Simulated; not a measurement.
**V_Mg-Cl_F in MgF2 (P4_2/mnm), charge −2**

How does the lattice of MgF2 (P4_2/mnm) respond to V_Mg-Cl_F at charge −2, and which states lie at the filling edge? The model is a cell of 72 host atoms with 1 site emptied and Cl put on another atom's site.

Main program and level: unnamed code; plane-wave PAW DFT, PBEsol; relaxation and single points of a defect supercell at fixed charge in a uniform background.

## (1) Starting point

The cell holds 71 atoms: 23 Mg, 47 F and 1 Cl. Its edges and angles: a = 9.279 Å, b = 9.279 Å, c = 9.191 Å, α = 90.0°, β = 90.0°, γ = 90.0°. It derives from MgF2 (space group P4_2/mnm). Nearest the centre at fractional (0.576, 0.576, 0.667): Cl70 at 1.00 Å, F28 at 2.24 Å, F48 at 2.24 Å, F54 at 2.24 Å, F34 at 2.24 Å, Mg61 at 2.75 Å, Mg67 at 2.75 Å, F15 at 2.99 Å. The cell carries charge −2.

Coordinates:

```xyz
71
Lattice="9.2787 0.0000 0.0000 0.0000 9.2787 0.0000 0.0000 0.0000 9.1909" Properties=species:S:1:pos:R:3 pbc="T T T"
Mg    2.3197    2.3197    1.5318
Mg    0.0000    0.0000    0.0000
F     3.2315    3.2315    0.0000
F     3.7276    0.9118    1.5318
F     1.4079    1.4079    0.0000
F     0.9118    3.7276    1.5318
Mg    2.3197    2.3197    4.5955
Mg    0.0000    0.0000    3.0636
F     3.2315    3.2315    3.0636
F     3.7276    0.9118    4.5955
F     1.4079    1.4079    3.0636
F     0.9118    3.7276    4.5955
Mg    2.3197    2.3197    7.6591
Mg    0.0000    0.0000    6.1273
F     3.2315    3.2315    6.1273
F     3.7276    0.9118    7.6591
F     1.4079    1.4079    6.1273
F     0.9118    3.7276    7.6591
Mg    2.3197    6.9591    1.5318
Mg    0.0000    4.6394    0.0000
F     3.2315    7.8709    0.0000
F     3.7276    5.5512    1.5318
F     1.4079    6.0472    0.0000
F     0.9118    8.3669    1.5318
Mg    2.3197    6.9591    4.5955
Mg    0.0000    4.6394    3.0636
F     3.2315    7.8709    3.0636
F     3.7276    5.5512    4.5955
F     1.4079    6.0472    3.0636
F     0.9118    8.3669    4.5955
Mg    2.3197    6.9591    7.6591
Mg    0.0000    4.6394    6.1273
F     3.2315    7.8709    6.1273
F     3.7276    5.5512    7.6591
F     1.4079    6.0472    6.1273
F     0.9118    8.3669    7.6591
Mg    6.9591    2.3197    1.5318
Mg    4.6394    0.0000    0.0000
F     7.8709    3.2315    0.0000
F     8.3669    0.9118    1.5318
F     6.0472    1.4079    0.0000
F     5.5512    3.7276    1.5318
Mg    6.9591    2.3197    4.5955
Mg    4.6394    0.0000    3.0636
F     7.8709    3.2315    3.0636
F     8.3669    0.9118    4.5955
F     6.0472    1.4079    3.0636
F     5.5512    3.7276    4.5955
Mg    6.9591    2.3197    7.6591
Mg    4.6394    0.0000    6.1273
F     7.8709    3.2315    6.1273
F     8.3669    0.9118    7.6591
F     6.0472    1.4079    6.1273
F     5.5512    3.7276    7.6591
Mg    6.9591    6.9591    1.5318
Mg    4.6394    4.6394    0.0000
F     7.8709    7.8709    0.0000
F     8.3669    5.5512    1.5318
F     6.0472    6.0472    0.0000
F     5.5512    8.3669    1.5318
Mg    6.9591    6.9591    4.5955
Mg    4.6394    4.6394    3.0636
F     7.8709    7.8709    3.0636
F     8.3669    5.5512    4.5955
F     6.0472    6.0472    3.0636
F     5.5512    8.3669    4.5955
Mg    6.9591    6.9591    7.6591
F     7.8709    7.8709    6.1273
F     8.3669    5.5512    7.6591
Cl    6.0472    6.0472    6.1273
F     5.5512    8.3669    7.6591
```

Known beforehand: the electronic dielectric constant, (2.03, 2.03, 2.06), and the static one, (5.73, 5.73, 4.84), from a response run on this crystal (DFPT, PBEsol) at that run's own cell.

The cell's shortest repeat is 9.2 Å.

## (2) Relaxing the atoms, PBEsol

Each atom starts 0.05 Å or so off its site in a random direction: a symmetric start keeps its symmetry, and would miss off-centre moves and Jahn–Teller distortions. Forces are taken at one point at (¼, ¼, ¼). The cell holds 2 electrons more than the neutral one, with a uniform background that keeps it neutral on the whole.

Contents of qm2.relax/input.yaml:

```yaml
crystal:
  lattice:
    - [4.63936861, 0.0, 0.0]
    - [0.0, 4.63936861, 0.0]
    - [0.0, 0.0, 3.06364118]
  atoms:
    - { symbol: Mg, position: [0.5, 0.5, 0.5] }
    - { symbol: Mg, position: [0.0, 0.0, 0.0] }
    - { symbol: F, position: [0.69653738, 0.69653738, 0.0] }
    - { symbol: F, position: [0.80346262, 0.19653738, 0.5] }
    - { symbol: F, position: [0.30346262, 0.30346262, 0.0] }
    - { symbol: F, position: [0.19653738, 0.80346262, 0.5] }
  supercell: [2, 2, 3]
  defects: [{ vacancy: 67 }, { substitution: { at: 70, symbol: Cl } }]
total_charge: -2
basis:
  ecutwfc: 420
  xc_grid: 2
hamiltonian:
  xc: pbesol
  pseudopotentials: { kind: paw, paw: { folder: soft_1 }, xc_functional: pbe }
kpoints:
  mp_grid: { grid: [1, 1, 1], shift: [0.25, 0.25, 0.25] }
scf:
  occupations: { method: fixed }
  max_iter: 60
output:
  forces: true
  charged_corrections:
    epsilon: [2.03, 2.03, 2.06]
    static_epsilon: [5.73, 5.73, 4.84]
    defect_position: [0.575866, 0.575866, 0.666667]
relax:
  f_tol: 0.02
  max_steps: 80
  random_displacement: { amplitude: 0.05, seed: 3763 }
checkpoint:
  write: "../qm2.relax.run"
  compress: false
  write_wavefunctions: true
  write_every: 100000
```

Run with:

```bash
$ dft run input.yaml --threads 4 --pin off --max-ram 15073MiB --backend cpu --events-out ev --progress --plain --runs-dir out
```

Numbers of over 12 decimals in the logs are rounded to 6 here.

Log:

```text
[... repeated set-up lines and file paths are left out, and long positions are rounded to six places ...]
Engine: dft, aarch64-unknown-linux-gnu
Pseudopotentials: kind: paw
Pseudopotential: Mg, paw, valence charge 10, recommended cutoff 420 eV (normal), soft_1/Mg.paw
Pseudopotential: F, paw, valence charge 7, recommended cutoff 420 eV (normal), soft_1/F.paw
Pseudopotential: Cl, paw, valence charge 7, recommended cutoff 420 eV (normal), soft_1/Cl.paw
Functional definition: PBEsol
  exchange = pbesol_x
  correlation = pbesol_c
Crystal: 71 atoms, lattice volume = 791.292 Å³
Basis set: ecut = 420 eV, 15483 PW (Γ), exchange–correlation on 128×128×128 points (8 copies of the dense FFT grid, shifted against one another)
Bands: 355, of which v1, the nominal top of the filled ones, is band 284 counted from 1 (283 counted from 0)
Symmetry: 1 space group operations
k-points: 1
Non-local potential: Mg, projectors of the file, l = 0: 3, l = 1: 2, l = 2: 1
Non-local potential: F, projectors of the file, l = 0: 2, l = 1: 2, l = 2: 1
Non-local potential: Cl, projectors of the file, l = 0: 2, l = 1: 2, l = 2: 1
PAW form: soft (Blöchl's): semilocal exchange-correlation on the pseudo side does not see the compensation charge
PAW frozen core: Mg, regenerated for the run's functional, and the local potential with it (the file was generated under x = pbe(κ = 0.804, μ = 0.219515), c = pbe(β = 0.066725))
PAW frozen core: F, regenerated for the run's functional, and the local potential with it (the file was generated under x = pbe(κ = 0.804, μ = 0.219515), c = pbe(β = 0.066725))
PAW frozen core: Cl, regenerated for the run's functional, and the local potential with it (the file was generated under x = pbe(κ = 0.804, μ = 0.219515), c = pbe(β = 0.066725))
PAW one-centre angular grid: Mg, 110 points (default); XC on 64 Gauss nodes
PAW one-centre angular grid: F, 110 points (default); XC on 64 Gauss nodes
PAW one-centre angular grid: Cl, 110 points (default); XC on 64 Gauss nodes
Initial density: superposition of atomic densities (chi_scale 0.1, normalization cell, long waves kept (reshape's long-wave potential 0.38 eV rms))
Initial wavefunctions: pseudopotential atomic-orbital guess
Functional: x = pbesol(κ = 0.804, μ = 0.123457), c = pbesol(β = 0.046)
SCF iter   1: F=—  HF=-82783.372167 eV  |F-HF|=—  |Δ(HF+E_count)|=         —  Δρ=1.17e-1  dr2=7.49e1  ethr=3.10e-3  ⟨swp⟩=5.0  Hψ=1056  notcnv=0  defer=67
preconditioner: auto → Resta (q_TF=auto, 2.582 Å⁻¹)  ε∞=3.0  [insulator: Δε(μ)=4.230 eV  Ē_g=18.092 eV  n_scr=250 (ndim 8)  ℏωp=25.9 eV  f_vac=0.006  ε∞_Penn≈3.0]
SCF iter   2: F=—  HF=-82760.986930 eV  |F-HF|=—  |Δ(HF+E_count)|=    2.24e1  Δρ=4.51e-2  dr2=1.46e1  ethr=3.10e-3  ⟨swp⟩=3.0  Hψ=648  notcnv=0  defer=67
SCF iter   3: F=—  HF=-82758.287586 eV  |F-HF|=—  |Δ(HF+E_count)|=    2.70e0  Δρ=1.84e-2  dr2=3.09e0  ethr=2.57e-3  ⟨swp⟩=3.0  Hψ=644  notcnv=0  defer=67
SCF iter   4: F=—  HF=-82757.566924 eV  |F-HF|=—  |Δ(HF+E_count)|=   7.21e-1  Δρ=4.24e-3  dr2=1.75e-1  ethr=5.43e-4  ⟨swp⟩=4.0  Hψ=578  notcnv=0  defer=69
SCF iter   5: F=—  HF=-82757.564667 eV  |F-HF|=—  |Δ(HF+E_count)|=   2.26e-3  Δρ=2.19e-3  dr2=2.39e-2  ethr=3.07e-5  ⟨swp⟩=2.0  Hψ=531  notcnv=0  defer=69
SCF iter   6: F=—  HF=-82757.568569 eV  |F-HF|=—  |Δ(HF+E_count)|=   3.90e-3  Δρ=1.02e-3  dr2=5.25e-3  ethr=4.21e-6  ⟨swp⟩=3.0  Hψ=471  notcnv=0  defer=69
SCF iter   7: F=—  HF=-82757.571573 eV  |F-HF|=—  |Δ(HF+E_count)|=   3.00e-3  Δρ=1.82e-4  dr2=2.55e-4  ethr=9.24e-7  ⟨swp⟩=2.0  Hψ=482  notcnv=0  defer=69
SCF iter   8: F=—  HF=-82757.571829 eV  |F-HF|=—  |Δ(HF+E_count)|=   2.56e-4  Δρ=7.88e-5  dr2=3.02e-5  ethr=4.50e-8  ⟨swp⟩=2.0  Hψ=464  notcnv=0  defer=69
SCF iter   9: F=-82757.571835 eV  HF=-82757.571835 eV  |F-HF|=5.28e-7  |Δ(HF+E_count)|=   6.31e-6  Δρ=2.67e-5  dr2=3.48e-6  ethr=1.76e-9  ⟨swp⟩=4.0  Hψ=1130  notcnv=0
SCF 1 converged in 9 iterations: F = -82757.571835 eV  dr2 = 3.48e-6
  greatest PAW one-centre occupation: 1.000 electrons in one spin orbital (limit 2), on the Mg atom at site 66 (counted from 0), in its partial waves of l = 1
relax step   1: F+E_penalty+E_count = -82757.57183484 eV  Δ(F+E_penalty+E_count) = +0.000e0 eV  max|allowed force component| = 4.173e0 eV/Å  Δτ_max = 0.0000 Å  (9 SCF iters, dr2 threshold 1.00e-5 eV, accepted)
[... the SCF cycles and remarks between the steps are left out from here to the last step ...]
relax step   2: F+E_penalty+E_count = -82759.77101661 eV  Δ(F+E_penalty+E_count) = -2.199e0 eV  max|allowed force component| = 1.588e0 eV/Å  Δτ_max = 0.1949 Å  (5 SCF iters, dr2 threshold 1.00e-4 eV, accepted)
relax step   3: F+E_penalty+E_count = -82761.07170477 eV  Δ(F+E_penalty+E_count) = -1.301e0 eV  max|allowed force component| = 3.784e-1 eV/Å  Δτ_max = 0.2000 Å  (6 SCF iters, dr2 threshold 1.00e-4 eV, accepted)
relax step   4: F+E_penalty+E_count = -82761.18312955 eV  Δ(F+E_penalty+E_count) = -1.114e-1 eV  max|allowed force component| = 1.501e-1 eV/Å  Δτ_max = 0.0916 Å  (6 SCF iters, dr2 threshold 8.95e-6 eV, accepted)
relax step   5: F+E_penalty+E_count = -82761.19561792 eV  Δ(F+E_penalty+E_count) = -1.249e-2 eV  max|allowed force component| = 2.193e-2 eV/Å  Δτ_max = 0.0349 Å  (6 SCF iters, dr2 threshold 1.41e-6 eV, accepted)
SCF iter   1: F=—  HF=-82761.194598 eV  |F-HF|=—  |Δ(HF+E_count)|=         —  Δρ=4.29e-4  dr2=5.09e-4  ethr=9.99e-7  ⟨swp⟩=4.0  Hψ=741  notcnv=0  defer=69
SCF iter   2: F=—  HF=-82761.194541 eV  |F-HF|=—  |Δ(HF+E_count)|=   5.76e-5  Δρ=2.10e-4  dr2=1.24e-4  ethr=8.96e-8  ⟨swp⟩=2.0  Hψ=610  notcnv=0  defer=67
SCF iter   3: F=—  HF=-82761.194539 eV  |F-HF|=—  |Δ(HF+E_count)|=   1.84e-6  Δρ=3.37e-5  dr2=5.12e-6  ethr=2.19e-8  ⟨swp⟩=2.0  Hψ=543  notcnv=0  defer=67
SCF iter   4: F=—  HF=-82761.196155 eV  |F-HF|=—  |Δ(HF+E_count)|=   1.62e-3  Δρ=1.36e-5  dr2=8.26e-7  ethr=9.02e-10  ⟨swp⟩=2.0  Hψ=545  notcnv=0  defer=67
SCF iter   5: F=-82761.196155 eV  HF=-82761.196155 eV  |F-HF|=1.89e-9  |Δ(HF+E_count)|=   4.89e-9  Δρ=3.59e-6  dr2=7.71e-8  ethr=1.76e-11  ⟨swp⟩=3.0  Hψ=1465  notcnv=0
SCF 6 converged in 5 iterations: F = -82761.196155 eV  dr2 = 7.71e-8
relax step   6: F+E_penalty+E_count = -82761.19615463 eV  Δ(F+E_penalty+E_count) = -5.367e-4 eV  max|allowed force component| = 3.533e-3 eV/Å  Δτ_max = 0.0114 Å  (5 SCF iters, accepted)
NSCF: frozen V_eff on 1 k-points
the band table was solved once a step of the walk had ended and its energy, with any forces and stress, was formed, with the checks that follow a solve (1504 applications of the Hamiltonian). They found nothing against the state; [...]
SCF converged after 5 iterations
Free energy (F): -82761.196155 eV
Harris-Foulkes:  -82761.196155 eV  (|F-HF|=1.89e-9)
Internal energy: -82761.196155 eV  (E = F + TS)
E sigma→0 (E₀):  -82761.196155 eV
Fermi energy:    4.222375 eV
--- Per-component energies (eV) ---
  E_band       = -9585.605362
  E_kinetic    = 11158.944764
  E_local      = -65738.596213  (includes V_loc(G=0)·N_el)
  E_nonlocal   = 8642.754079
  E_hartree    = 23158.941382
  E_xc         = -4329.022307
  E_vxc        = -5570.540053  (∫ρ·V_xc dr)
  E_paw        = -16628.029142  (= ΣΔE_a)
  E_vpaw       = -4396.079437  (= ΣTr[D̂ρ^β])
  E_aug_tail   = 0.029618  (compensation charges beyond the density's cutoff)
  E_ewald      = -39029.645407
  E_core_change = 3.427071  (= ΣΔE_core)
  E_smearing   = -0.000000  (= −TS)
  E_closure    = -0.000000  (closes the sum)
  E_deformation_potential = -25.378288  (in the stress; not in F)
  Σ components = -82761.196155   (vs F -82761.196155, Δ=0.00e0)
--- Forces (eV/Å), atoms counted from 1 ---
  atom   1  Mg     0.00026350     0.00004390     0.00013410
  atom   2  Mg     0.00054097     0.00050411     0.00093406
  [... 12 atoms left out ...]
  atom  15  F      0.00042578     0.00027493     0.00008015
  [... 12 atoms left out ...]
  atom  28  F      0.00056524    -0.00062477    -0.00035867
  [... 5 atoms left out ...]
  atom  34  F      0.00026440    -0.00084090     0.00029123
  [... 13 atoms left out ...]
  atom  48  F     -0.00086689     0.00033293    -0.00039408
  [... 5 atoms left out ...]
  atom  54  F     -0.00079139     0.00052255     0.00047302
  [... 6 atoms left out ...]
  atom  61  Mg     0.00078871     0.00087145    -0.00250209
  atom  62  Mg     0.00003895     0.00025390     0.00018951
  [... 2 atoms left out ...]
  atom  65  F      0.00021546     0.00032435    -0.00001034
  [... 1 atom left out ...]
  atom  67  Mg     0.00064414     0.00094016     0.00273040
  [... 2 atoms left out ...]
  atom  70  Cl     0.00166918     0.00108726    -0.00063766
  [... 1 atom left out ...]
  max |Σ_I F_I| component: 4.58e-5 eV/Å
--- Charged-cell corrections in eV (Makov–Payne, q = -2.000 e, ε = [5.730, 5.730, 4.840]) ---
  F (periodic)     = -82761.196155  (uncorrected; the corrections below are reported, never added to it)
  E_corr1          = +1.627891  (monopole, q²α_M/2ε̄L, of the cell on which ε is isotropic)
  F Makov-Payne    = -82759.568264  (F + E_corr1; no measured alignment; for a localised charge, not one spread in a band: unchecked)
  no potential alignment in this run, which stands beside a crystal: run the host's input off dft write-host-input, and read the two finished runs by dft place-levels (neither reads a slab, a wire or a sheet, whose cell leaves a vacuum)
--- Band table (eV) ---
  k-point 0: bands = ["-68.7209", "-68.7197", "-68.6877", "-68.6876", [... 347 left out ...] "17.6463", "17.6476", "17.6939", "17.7573"]
--- Relaxed structure (6 steps of the walk, 6 accepted, 0 SCFs on fresh bases) ---
  F+E_penalty+E_count = -82761.19615463 eV   max|allowed force component| = 3.533e-3 eV/Å
  atoms:
    - { symbol: Mg, position: [0.249066, 0.249323, 0.167024] }
    - { symbol: Mg, position: [0.002223, 0.002475, 0.000691] }
    [... 12 atoms left out ...]
    - { symbol: F, position: [0.343172, 0.343435, 0.667025] }
    [... 12 atoms left out ...]
    - { symbol: F, position: [0.378949, 0.601455, 0.468932] }
    [... 5 atoms left out ...]
    - { symbol: F, position: [0.378927, 0.601448, 0.865126] }
    [... 13 atoms left out ...]
    - { symbol: F, position: [0.601226, 0.379224, 0.468939] }
    [... 5 atoms left out ...]
    - { symbol: F, position: [0.601179, 0.379165, 0.865104] }
    [... 6 atoms left out ...]
    - { symbol: Mg, position: [0.751541, 0.751794, 0.496637] }
    - { symbol: Mg, position: [0.499641, 0.499889, 0.339771] }
    [... 2 atoms left out ...]
    - { symbol: F, position: [0.654300, 0.654543, 0.329798] }
    [... 1 atom left out ...]
    - { symbol: Mg, position: [0.751553, 0.751799, 0.837405] }
    [... 2 atoms left out ...]
    - { symbol: Cl, position: [0.621416, 0.621709, 0.667024] }
    [... 1 atom left out ...]
```

Elapsed: 72 s, on 4 threads of Arm Neoverse V2, shared host; peak memory 1.8 GiB; 4.5 min of CPU time.

The steps of the relaxation:

```
step  energy less that of the first step (eV)  largest force component (eV/Å)
   1                                   0.0000                          4.1734
   2                                  -2.1992                          1.5884
   3                                  -3.4999                          0.3784
   4                                  -3.6113                          0.1501
   5                                  -3.6238                          0.0219
   6                                  -3.6243                          0.0035
```

The atoms that moved most (Å, from the sites as typed, ahead of the random displacement, the mean shift of all atoms taken out):

| atom | dx | dy | dz | length |
| --- | --- | --- | --- | --- |
| Cl70 | -0.279 | -0.278 | 0.000 | 0.394 |
| F34 | -0.209 | 0.030 | 0.289 | 0.358 |
| F54 | 0.030 | -0.209 | 0.289 | 0.358 |
| F28 | -0.209 | 0.030 | -0.289 | 0.358 |
| F48 | 0.030 | -0.209 | -0.289 | 0.357 |
| F23 | -0.111 | 0.096 | 0.056 | 0.157 |
| F41 | 0.096 | -0.111 | 0.056 | 0.157 |
| F29 | -0.111 | 0.096 | -0.056 | 0.157 |

The largest force component ends at 0.0035 eV/Å, within the tolerance of 0.02 eV/Å. The energy fell by 3.62 eV, counted from the randomly displaced start.

The atoms nearest to the centre after the run:

```csv
atom,distance (Å)
Cl70,0.600
F48,2.586
F28,2.588
F54,2.591
F34,2.593
Mg61,2.786
Mg67,2.790
F15,3.052
```

[end of part 1 of 2]

[Logs are printed without paths, hosts, clocks, repeated set-up lines and the standing remarks that a program may print on its own settings, such as how far it seeks lower states.]

[Hosts, paths, dates, database ids (printed as entryN), source tags and the programs' standing remarks are cut or masked in the printed files.]

[A defect's name tells the site on which it was built; relaxed atoms can leave that site.]

[For some hosts the program warned that the k-mesh of the response run may be too coarse for force constants and the static dielectric constant; such warnings are not shown here.]
